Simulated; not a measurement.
**CrAgS2: which magnetic order is lowest**

A self-consistent run ends on one state, which hangs on the start. Several orders of CrAgS2 are therefore started and their energies compared.

Program: an electronic-structure code. Level of theory: PBEsol with U = 3.5 eV on Cr d; plane-wave spin-polarised DFT, collinear, default PAW files, self-consistent single point. Results are calculated unless marked as measured.

### Step 1. Starting point

It takes space group R3m (No. 160, trigonal). Conventional cell: a = 3.496 Å, b = 3.496 Å, c = 20.530 Å, α = 90.00°, β = 90.00°, γ = 120.00°. Cr has 6 S at 2.36 to 2.40 Å nearest. Ag has 4 S at 2.44 to 2.76 Å nearest. Nearest to S lie 3 Cr at 2.40 Å and 3 Ag at 2.76 Å. Nearest to S lie 3 Cr at 2.36 Å and 1 Ag at 2.44 Å. Farther neighbours and most contacts between anions are not listed.

### Step 2. Start 1: ferro +

A self-consistent run from these starting moments shows which magnetic state they lead to.

All moments start parallel, the simplest order.

Input file input.yaml:

```yaml
crystal:
  lattice:
    - [1.748, 1.0092082705, 6.8433333333]
    - [-1.748, 1.0092082705, 6.8433333333]
    - [0.0, -2.0184165411, 6.8433333333]
  atoms:
    - { symbol: Cr, position: [0.0, 0.0, 0.0], spin: 3.0 }
    - { symbol: Ag, position: [0.155, 0.155, 0.155] }
    - { symbol: S, position: [0.73, 0.73, 0.73] }
    - { symbol: S, position: [0.274, 0.274, 0.274] }
magnetization:
  spin_polarized: true
kpoints:
  mp_grid: { grid: [10, 10, 10] }
hamiltonian:
  xc: pbesol
  hubbard: { sites: [{ species: Cr, l: d, u_eff: 3.5 }] }
scf:
  occupations: { method: fermi_dirac, width: 0.1 }
checkpoint:
  write: ground.run
  compress: false
  write_wavefunctions: false
  write_every: 100000
```

Run with:

```bash
> dft run input.yaml --threads 4 --pin off --max-ram 8192MiB --backend cpu --events-out ev --progress --plain --runs-dir out
```

Numbers of over 12 decimals in the logs are rounded to 6 here.

Log:

```text
basis.fft_grid_basis auto: the FFT boxes are laid along the combinations [[1, 0, -1], [0, 1, -1], [0, 0, 1]] of the cell's own vectors, 3.496, 3.496 and 7.135 Å long. The dense box has 24×24×48 points. Along the cell's own vectors, as sized, it would have 48×48×48, 4.00 times as many. Of the 6 symmetry operations that the crystal satisfies within crystal.symmetry.tolerance (time reversal apart; of a slab, those that  [...]
Cr: projections on atomic orbitals take those of the free atom [Ne] 3s2 3p6 3d5 4s1, of charge +0.00 (hamiltonian.pseudopotentials.projection_atoms); the dataset's partial waves leave at most 7.0e-7 of an orbital's norm unspanned inside its sphere
Ag: projections on atomic orbitals take those of the free atom [Ar 3d10] 4s2 4p6 4d10 5s1, of charge +0.00 (hamiltonian.pseudopotentials.projection_atoms); the dataset's partial waves leave at most 1.2e-5 of an orbital's norm unspanned inside its sphere
S: projections on atomic orbitals take those of the free atom [Ne] 3s2 3p4, of charge +0.00 (hamiltonian.pseudopotentials.projection_atoms); the dataset's partial waves leave at most 1.6e-7 of an orbital's norm unspanned inside its sphere
Engine: dft, aarch64-unknown-linux-gnu
Pseudopotentials: kind: paw
Pseudopotential: Cr, paw, valence charge 14, recommended cutoff 420 eV (normal), Cr.paw
Pseudopotential: Ag, paw, valence charge 19, recommended cutoff 420 eV (normal), Ag.paw
Pseudopotential: S, paw, valence charge 6, recommended cutoff 420 eV (normal), S.paw
Functional definition: PBEsol
  exchange = pbesol_x
  correlation = pbesol_c
Crystal: 4 atoms, lattice volume = 72.434 Å³
Basis set: ecut = 420 eV, 1415 PW (Γ), FFT grids on a1−a3, a2−a3, a3
Bands: 29, of which v1, the nominal top of the filled ones, is band 23 counted from 1 (22 counted from 0)
Symmetry: 6 space group operations
Space group: R3m (ITA 160), of the structure as read, at distance tolerance 4.2e-5 Å
Magnetic group: BNS 160.65 (UNI 1295), of the structure as read, at distance tolerance 4.2e-5 Å
k-points: 116 of 1000 (time reversal used)
Non-local potential: Cr, projectors of the file, l = 0: 3, l = 1: 2, l = 2: 3, l = 3: 1
Non-local potential: Ag, projectors of the file, l = 0: 3, l = 1: 2, l = 2: 2, l = 3: 1
Non-local potential: S, projectors of the file, l = 0: 2, l = 1: 2, l = 2: 2
PAW form: soft (Blöchl's): semilocal exchange-correlation on the pseudo side does not see the compensation charge
PAW frozen core: Cr, regenerated for the run's functional, and the local potential with it (the file was generated under x = pbe(κ = 0.804, μ = 0.219515), c = pbe(β = 0.066725))
PAW frozen core: Ag, regenerated for the run's functional, and the local potential with it (the file was generated under x = pbe(κ = 0.804, μ = 0.219515), c = pbe(β = 0.066725))
PAW frozen core: S, regenerated for the run's functional, and the local potential with it (the file was generated under x = pbe(κ = 0.804, μ = 0.219515), c = pbe(β = 0.066725))
PAW one-centre angular grid: Cr, 590 points (default); XC on 64 Gauss nodes
PAW one-centre angular grid: Ag, 590 points (default); XC on 64 Gauss nodes
PAW one-centre angular grid: S, 110 points (default); XC on 64 Gauss nodes
Initial density: superposition of atomic densities (chi_scale 0.1, normalization cell, long waves kept (reshape's long-wave potential 0.18 eV rms))
Starting moments: Σ|m| = 3 μB on 1 of 4 sites
Initial wavefunctions: pseudopotential atomic-orbital guess
Functional: x = pbesol(κ = 0.804, μ = 0.123457), c = pbesol(β = 0.046)
SCF iter   1: F=—  HF=-12641.596277 eV  |F-HF|=—  |Δ(HF+E_count)|=         —  Δρ=4.93e-2 (↑4.93e-2 ↓3.38e-2)  dr2=1.33e1  dr2_m=2.59e-1  M=3.088 μB ∫|m|=3.935 μB  β_m=1.00  ethr=3.10e-3  ⟨swp⟩=5.2  Hψ=27046  notcnv=0
preconditioner: auto → Kerker (q_TF=auto, 2.520 Å⁻¹)  [metal: Δε(μ)=0.022 eV  Ē_g=7.879 eV  σ=0.100 eV  W_gap=0.05  n_scr=22 (ndim 8)  ℏωp=23.5 eV  f_vac=0.001  D(μ)=1.16/eV (n_scr^D=2)]
spin=Collinear: Kerker preconditioning applied to the charge; magnetization (m = ρ↑ − ρ↓) channel mixes plain (no charge-response kernel on spin).
SCF iter   2: F=—  HF=-12641.112138 eV  |F-HF|=—  |Δ(HF+E_count)|=   4.84e-1  Δρ=2.18e-2 (↑2.18e-2 ↓1.69e-2)  dr2=2.98e0  dr2_m=5.29e-2  M=3.001 μB ∫|m|=3.873 μB  β_m=0.30  ethr=3.10e-3  ⟨swp⟩=2.3  Hψ=12021  notcnv=0  defer=89
preconditioner: auto → Resta (q_TF=auto, 2.520 Å⁻¹)  ε∞=8.8  [insulator: Δε(μ)=0.463 eV  Ē_g=8.411 eV  σ=0.100 eV  W_gap=0.78  n_scr=22 (ndim 8)  ℏωp=23.5 eV  f_vac=0.001  D(μ)=0.08/eV (n_scr^D=0)  ε∞_Penn≈8.8]
spin=Collinear: Resta preconditioning applied to the charge; magnetization (m = ρ↑ − ρ↓) channel mixes plain (no charge-response kernel on spin).
SCF iter   3: F=—  HF=-12640.955131 eV  |F-HF|=—  |Δ(HF+E_count)|=   1.57e-1  Δρ=1.32e-2 (↑1.32e-2 ↓1.10e-2)  dr2=1.39e0  dr2_m=2.34e-2  M=3.001 μB ∫|m|=3.880 μB  β_m=0.30  ethr=3.10e-3  ⟨swp⟩=2.1  Hψ=9617  notcnv=0  defer=152
SCF iter   4: F=—  HF=-12640.797482 eV  |F-HF|=—  |Δ(HF+E_count)|=   1.58e-1  Δρ=6.72e-3 (↑6.72e-3 ↓5.28e-3)  dr2=1.46e-1  dr2_m=1.24e-2  M=3.001 μB ∫|m|=3.867 μB  β_m=0.30  ethr=3.08e-3  ⟨swp⟩=2.5  Hψ=9939  notcnv=0  defer=172
SCF iter   5: F=—  HF=-12640.836226 eV  |F-HF|=—  |Δ(HF+E_count)|=   3.87e-2  Δρ=6.96e-3 (↑6.96e-3 ↓3.68e-3)  dr2=3.71e-2  dr2_m=1.35e-2  M=3.000 μB ∫|m|=3.810 μB  β_m=0.30  ethr=3.24e-4  ⟨swp⟩=2.2  Hψ=9664  notcnv=0  defer=163
SCF iter   6: F=—  HF=-12640.870934 eV  |F-HF|=—  |Δ(HF+E_count)|=   3.47e-2  Δρ=3.83e-3 (↑3.83e-3 ↓3.16e-3)  dr2=8.75e-3  dr2_m=6.72e-3  M=3.000 μB ∫|m|=3.802 μB  β_m=0.30  ethr=8.24e-5  ⟨swp⟩=2.0  Hψ=8080  notcnv=0  defer=163
SCF iter   7: F=—  HF=-12640.891617 eV  |F-HF|=—  |Δ(HF+E_count)|=   2.07e-2  Δρ=2.98e-3 (↑1.94e-3 ↓2.98e-3)  dr2=2.51e-3  dr2_m=3.59e-3  M=3.000 μB ∫|m|=3.792 μB  β_m=0.30  ethr=1.94e-5  ⟨swp⟩=2.1  Hψ=9541  notcnv=0  defer=163
SCF iter   8: F=—  HF=-12640.904343 eV  |F-HF|=—  |Δ(HF+E_count)|=   1.27e-2  Δρ=3.30e-3 (↑3.30e-3 ↓1.79e-3)  dr2=3.63e-3  dr2_m=4.08e-3  M=3.000 μB ∫|m|=3.764 μB  β_m=0.30  ethr=5.59e-6  ⟨swp⟩=2.0  Hψ=11472  notcnv=0  defer=163
SCF iter   9: F=—  HF=-12640.911707 eV  |F-HF|=—  |Δ(HF+E_count)|=   7.36e-3  Δρ=2.24e-3 (↑2.24e-3 ↓1.57e-3)  dr2=8.46e-4  dr2_m=2.38e-3  M=3.000 μB ∫|m|=3.754 μB  β_m=0.30  ethr=5.59e-6  ⟨swp⟩=2.1  Hψ=9830  notcnv=0  defer=162
SCF iter  10: F=—  HF=-12640.916097 eV  |F-HF|=—  |Δ(HF+E_count)|=   4.39e-3  Δρ=1.83e-3 (↑1.83e-3 ↓1.36e-3)  dr2=2.83e-4  dr2_m=1.68e-3  M=3.000 μB ∫|m|=3.742 μB  β_m=0.30  ethr=1.88e-6  ⟨swp⟩=2.5  Hψ=9394  notcnv=0  defer=162
[...]
SCF iter  12: F=—  HF=-12640.920730 eV  |F-HF|=—  |Δ(HF+E_count)|=   1.93e-3  Δρ=1.55e-3 (↑3.86e-4 ↓1.55e-3)  dr2=2.00e-3  dr2_m=4.96e-4  M=3.000 μB ∫|m|=3.728 μB  β_m=0.30  ethr=4.90e-7  ⟨swp⟩=2.0  Hψ=11623  notcnv=0  defer=162
SCF iter  13: F=—  HF=-12640.921493 eV  |F-HF|=—  |Δ(HF+E_count)|=   7.63e-4  Δρ=1.41e-3 (↑1.41e-3 ↓8.22e-4)  dr2=3.71e-4  dr2_m=8.23e-4  M=3.000 μB ∫|m|=3.712 μB  β_m=0.30  ethr=4.90e-7  ⟨swp⟩=2.0  Hψ=11711  notcnv=0  defer=162
SCF iter  14: F=—  HF=-12640.922253 eV  |F-HF|=—  |Δ(HF+E_count)|=   7.60e-4  Δρ=1.24e-3 (↑1.24e-3 ↓6.76e-4)  dr2=3.41e-4  dr2_m=6.09e-4  M=3.000 μB ∫|m|=3.704 μB  β_m=0.30  ethr=4.90e-7  ⟨swp⟩=1.4  Hψ=6818  notcnv=0  defer=162
SCF iter  15: F=—  HF=-12640.922712 eV  |F-HF|=—  |Δ(HF+E_count)|=   4.59e-4  Δρ=8.91e-4 (↑8.91e-4 ↓6.48e-4)  dr2=6.38e-5  dr2_m=3.92e-4  M=3.000 μB ∫|m|=3.699 μB  β_m=0.30  ethr=4.90e-7  ⟨swp⟩=2.3  Hψ=8918  notcnv=0  defer=162
Mixer restart at iter 15: flushing history
spin-set hold released at iteration 15 (site moments contracting): the magnetisation degrees of freedom join the quasi-Newton model from the next iteration; the mixer history was flushed
SCF iter  16: F=—  HF=-12640.923033 eV  |F-HF|=—  |Δ(HF+E_count)|=   3.20e-4  Δρ=7.28e-4 (↑7.28e-4 ↓5.74e-4)  dr2=2.91e-5  dr2_m=2.81e-4  M=3.000 μB ∫|m|=3.693 μB  β_m=0.48  ethr=1.42e-7  ⟨swp⟩=2.5  Hψ=10198  notcnv=0  defer=165
SCF iter  17: F=—  HF=-12640.923683 eV  |F-HF|=—  |Δ(HF+E_count)|=   6.50e-4  Δρ=4.45e-4 (↑4.45e-4 ↓1.92e-4)  dr2=6.27e-5  dr2_m=6.67e-5  M=3.000 μB ∫|m|=3.672 μB  β_m=0.60  ethr=6.47e-8  ⟨swp⟩=2.2  Hψ=11664  notcnv=0  defer=165
SCF iter  18: F=—  HF=-12640.923761 eV  |F-HF|=—  |Δ(HF+E_count)|=   7.87e-5  Δρ=8.26e-5 (↑5.73e-5 ↓8.26e-5)  dr2=8.14e-6  dr2_m=1.53e-6  M=3.000 μB ∫|m|=3.661 μB  β_m=0.74  ethr=6.47e-8  ⟨swp⟩=2.1  Hψ=11620  notcnv=0  defer=165
SCF iter  19: F=—  HF=-12640.923767 eV  |F-HF|=—  |Δ(HF+E_count)|=   6.07e-6  Δρ=2.37e-5 (↑1.37e-5 ↓2.37e-5)  dr2=8.13e-7  dr2_m=1.34e-7  M=3.000 μB ∫|m|=3.660 μB  β_m=0.87  ethr=1.81e-8  ⟨swp⟩=2.0  Hψ=9588  notcnv=0  defer=165
SCF iter  20: F=-12640.923768 eV  HF=-12640.923768 eV  |F-HF|=5.32e-8  |Δ(HF+E_count)|=   3.22e-7  Δρ=5.36e-6 (↑5.36e-6 ↓3.29e-6)  dr2=5.24e-8  dr2_m=3.50e-9  M=3.000 μB ∫|m|=3.660 μB  ethr=2.22e-10  ⟨swp⟩=1.4  Hψ=16330  notcnv=0
SCF 1 converged in 20 iterations: F = -12640.923768 eV  dr2 = 5.24e-8
  greatest PAW one-centre occupation: 1.001 electrons in one spin orbital (limit 2), on the Ag atom at site 1 (counted from 0), in its partial waves of l = 0
SCF converged after 20 iterations
Magnetization: 3.0002 μB (24.0001 up, 20.9999 down)
Absolute magnetization: 3.6610 μB (∫|ρ↑−ρ↓|, with the PAW one-centre terms)
Spin contamination: 0.1491 ħ² per cell (⟨S²⟩ above its minimum at these occupations)
Per-site moments (μB) at R_I (Å): [(2.861623, 0.972469), (-0.012506, 1.007766), (-0.102202, 0.990396), (-0.138515, 0.972469)]
Free energy (F): -12640.923768 eV
Harris-Foulkes:  -12640.923768 eV  (|F-HF|=5.32e-8)
Internal energy: -12640.922608 eV  (E = F + TS)
E sigma→0 (E₀):  -12640.923188 eV
Entropy (-TS):   -0.001160 eV (-0.290 meV/atom)
Fermi energy:    10.337925 eV
--- Per-component energies (eV) ---
  E_band       = -587.434512
  E_kinetic    = 1083.837663
  E_local      = -5048.066592  (includes V_loc(G=0)·N_el)
  E_nonlocal   = 225.190076
  E_hartree    = 2202.743679
  E_xc         = -512.944312
  E_vxc        = -584.517502  (∫ρ·V_xc dr)
  E_hubbard    = 1.977856  (on-site DFT+U / exact-exchange correction)
  E_vhub       = -4.354403  (the Hubbard potential's part of the band-sum identity)
  E_paw        = -6174.076406  (= ΣΔE_a)
  E_vpaw       = -664.997627  (= ΣTr[D̂ρ^β])
  E_aug_tail   = 0.000683  (compensation charges beyond the density's cutoff)
  E_ewald      = -4420.191893
  E_core_change = 0.606637  (= ΣΔE_core)
  E_smearing   = -0.001160  (= −TS)
  E_closure    = 0.000000  (closes the sum)
  Σ components = -12640.923768   (vs F -12640.923768, Δ=0.00e0)
Occupation matrices written to <dir>
```

Run time: 20 s. Hardware: 4 threads of Arm Neoverse V1, shared host; peak memory 0.72 GiB; 79 s of CPU time.

The column dr2 measures how far the density is from self-consistency, as an energy; F and HF (Harris–Foulkes) agree once it is small.

Site moment by atom:

| atom | site moment (μB) |
| --- | --- |
| Cr1 | 2.86 |
| Ag2 | -0.01 |
| S3 | -0.10 |
| S4 | -0.14 |

The run ends ferromagnetic, with moments up to 2.86 μB.

### Step 3. Start 2: antiferro q=(0,0,1/2) +−

Wavevectors q are in fractions of the reciprocal vectors of the first cell as typed.

Now an order with opposed moments, at the same cutoff and smearing.

The shells start from the occupation matrices of the lowest run so far, in the hope that the orders share one orbital state.

This order needs a doubled cell of 8 atoms.

Input file input.yaml:

```yaml
crystal:
  lattice:
    - [1.748, 1.0092082705, 6.8433333333]
    - [-1.748, 1.0092082705, 6.8433333333]
    - [0.0, -4.0368330822, 13.6866666666]
  atoms:
    - { symbol: Cr, position: [0.0, 0.0, 0.0], spin: 3.0 }
    - { symbol: Cr, position: [0.0, 0.0, 0.5], spin: -3.0 }
    - { symbol: Ag, position: [0.155, 0.155, 0.0775] }
    - { symbol: Ag, position: [0.155, 0.155, 0.5775] }
    - { symbol: S, position: [0.73, 0.73, 0.365] }
    - { symbol: S, position: [0.73, 0.73, 0.865] }
    - { symbol: S, position: [0.274, 0.274, 0.137] }
    - { symbol: S, position: [0.274, 0.274, 0.637] }
magnetization:
  spin_polarized: true
kpoints:
  mp_grid: { grid: [10, 10, 5] }
hamiltonian:
  xc: pbesol
  hubbard:
    occupation_matrices:
      a0_more:
        matrix:
          - [0.9842, 0.0, 0.0, 0.0, 0.0]
          - [0.0, 0.6745, 0.0, 0.0, 0.2131]
          - [0.0, 0.0, 0.6745, 0.2131, 0.0]
          - [0.0, 0.0, 0.2131, 0.8366, 0.0]
          - [0.0, 0.2131, 0.0, 0.0, 0.8366]
      a0_less:
        matrix:
          - [0.064, 0.0, 0.0, 0.0, 0.0]
          - [0.0, 0.2004, 0.0, 0.0, -0.0943]
          - [0.0, 0.0, 0.2004, -0.0943, 0.0]
          - [0.0, 0.0, -0.0943, 0.1387, 0.0]
          - [0.0, -0.0943, 0.0, 0.0, 0.1387]
    sites:
      - { site: 0, l: d, u_eff: 3.5, starting_ns: [{ spin: up, occupation_matrix: a0_more }, { spin: down, occupation_matrix: a0_less }] }
      - { site: 1, l: d, u_eff: 3.5, starting_ns: [{ spin: up, occupation_matrix: a0_less }, { spin: down, occupation_matrix: a0_more }] }
scf:
  occupations: { method: fermi_dirac, width: 0.1 }
  lower_state_search: "off"
checkpoint:
  write: ground.run
  compress: false
  write_wavefunctions: false
  write_every: 100000
```

Log:

```text
[...]
Crystal: 8 atoms, lattice volume = 144.868 Å³
Basis set: ecut = 420 eV, 2823 PW (Γ)
Bands: 58, of which v1, the nominal top of the filled ones, is band 45 counted from 1 (44 counted from 0)
Symmetry: 2 space group operations
[...]
k-points: 141 of 500 (time reversal used)
[...]
Starting moments: Σ|m| = 6 μB on 2 of 8 sites
Starting magnetic order: antiferromagnet; a translation exchanges its spin sublattices: spin-degenerate at every k-point
[...]
SCF iter   1: F=—  HF=-25283.483352 eV  |F-HF|=—  |Δ(HF+E_count)|=         —  Δρ=3.52e-2 (↑3.52e-2 ↓3.52e-2)  dr2=1.77e1  dr2_m=3.89e-1  M=0.000 μB ∫|m|=7.052 μB  β_m=1.00  ethr=3.10e-3  ⟨swp⟩=6.6  Hψ=31987  notcnv=0  defer=73
[...]
SCF iter  20: F=-25281.746632 eV  HF=-25281.746632 eV  |F-HF|=2.54e-8  |Δ(HF+E_count)|=   3.03e-8  Δρ=1.97e-6 (↑1.97e-6 ↓1.97e-6)  dr2=2.62e-8  dr2_m=6.18e-10  M=0.000 μB ∫|m|=7.003 μB  ethr=1.11e-10  ⟨swp⟩=2.0  Hψ=14805  notcnv=0
SCF 1 converged in 20 iterations: F = -25281.746632 eV  dr2 = 2.62e-8
[...]
SCF converged after 20 iterations
Magnetization: 0.0000 μB (45.0000 up, 45.0000 down)
Absolute magnetization: 7.0071 μB (∫|ρ↑−ρ↓|, with the PAW one-centre terms)
[...]
Per-site moments (μB) at R_I (Å): [(2.796524, 0.972469), (-2.796524, 0.972469), (0.00206271, 1.007766), (-0.00206271, 1.007766), (0.032172, 0.990396), (-0.032172, 0.990396), (-0.042119, 0.972469), (0.042119, 0.972469)]
Free energy (F): -25281.746632 eV
[...]
Internal energy: -25281.745347 eV  (E = F + TS)
E sigma→0 (E₀):  -25281.745989 eV
Entropy (-TS):   -0.001286 eV (-0.161 meV/atom)
Fermi energy:    10.368821 eV
[...]
--- Specified on-site occupations, and those of the state reported ---
  electrons in the specified blocks: 9.4972 specified, 9.4906 found
  site 1 (l=d) ↓: largest change of an orbital's occupation 0.0320; electrons 4.0064 specified, 3.9736 found; spectral distance 0.0282
  site 0 (l=d) ↑: largest change of an orbital's occupation 0.0320; electrons 4.0064 specified, 3.9736 found; spectral distance 0.0282
[...]
Occupation matrices written to <dir>
```

The job ended after 60 s (4 threads; peak memory 1.9 GiB; 3.9 min of CPU time).

Site moment by atom:

| atom | site moment (μB) |
| --- | --- |
| Cr1 | 2.80 |
| Cr2 | -2.80 |
| Ag3 | 0.00 |
| Ag4 | 0.00 |
| S5 | 0.03 |
| S6 | -0.03 |
| S7 | -0.04 |
| S8 | 0.04 |

The run ends antiferromagnetic, with moments up to 2.80 μB, 12.6 meV an atom above the first run in free energy.

### Step 4. Ranking

Lowest of the starts tried; no proof of the ground state. Ranking, by row:

| typed order | final state | order kept | energy over the lowest (meV an atom) | energy (meV a magnetic atom) | largest moment (μB) | net moment (μB a cell) | atoms |
| --- | --- | --- | --- | --- | --- | --- | --- |
| ferro + | ferromagnetic | yes | 0 | 0 | 2.862 | 3 | 4 |
| antiferro q=(0,0,1/2) +- | antiferromagnetic | yes | 12.61 | 50.45 | 2.797 | 0 | 8 |

### Step 5. What came out

| Property | Result |
| --- | --- |
| lowest state found | ferromagnetic (typed ferro +) |
| largest site moment in that state | 2.86 μB |
| net moment a cell in that state | 3 μB |
| next state | antiferromagnetic, 50.5 meV a magnetic atom higher |

What this shows: Of the runs that finished, the ferromagnetic state from the start «ferro +» lies lowest, with moments up to 2.86 μB, 50 meV a magnetic atom below the next, an antiferromagnetic state. The moments on Cr change by no more than 3 % between the orders, so they keep their size. A coupling run on the lowest state with moments reads a negative rotation (-2.2 meV a cell at q = (-0.50, -0.50, -0.50) of its cell, a point of a coarse mesh), so another order, collinear or not, may lie lower; for orders in the ranking the self-consistent energies outweigh this reading.

Caveats: Only 2 distinct end states were reached, which is no proof of the ground state: further patterns and wavevectors are not in the ranking. The cell is a database entry; whether it is the phase that this substance takes at low temperature was not checked, so the results belong to this structure alone.

[Logs and program files are shortened in this print: banners, set-up blocks, solver, clock and traceback lines can be left out without a mark of their own.]

[Logs are printed without paths, hosts, clocks, repeated set-up lines and the standing remarks that a program may print on its own settings, such as how far it seeks lower states.]

[Hosts, paths, dates, database ids (printed as entryN), source tags and the programs' standing remarks are cut or masked in the printed files.]

[Where a cell is said to come from a database of computed structures, the database is the Materials Project.]
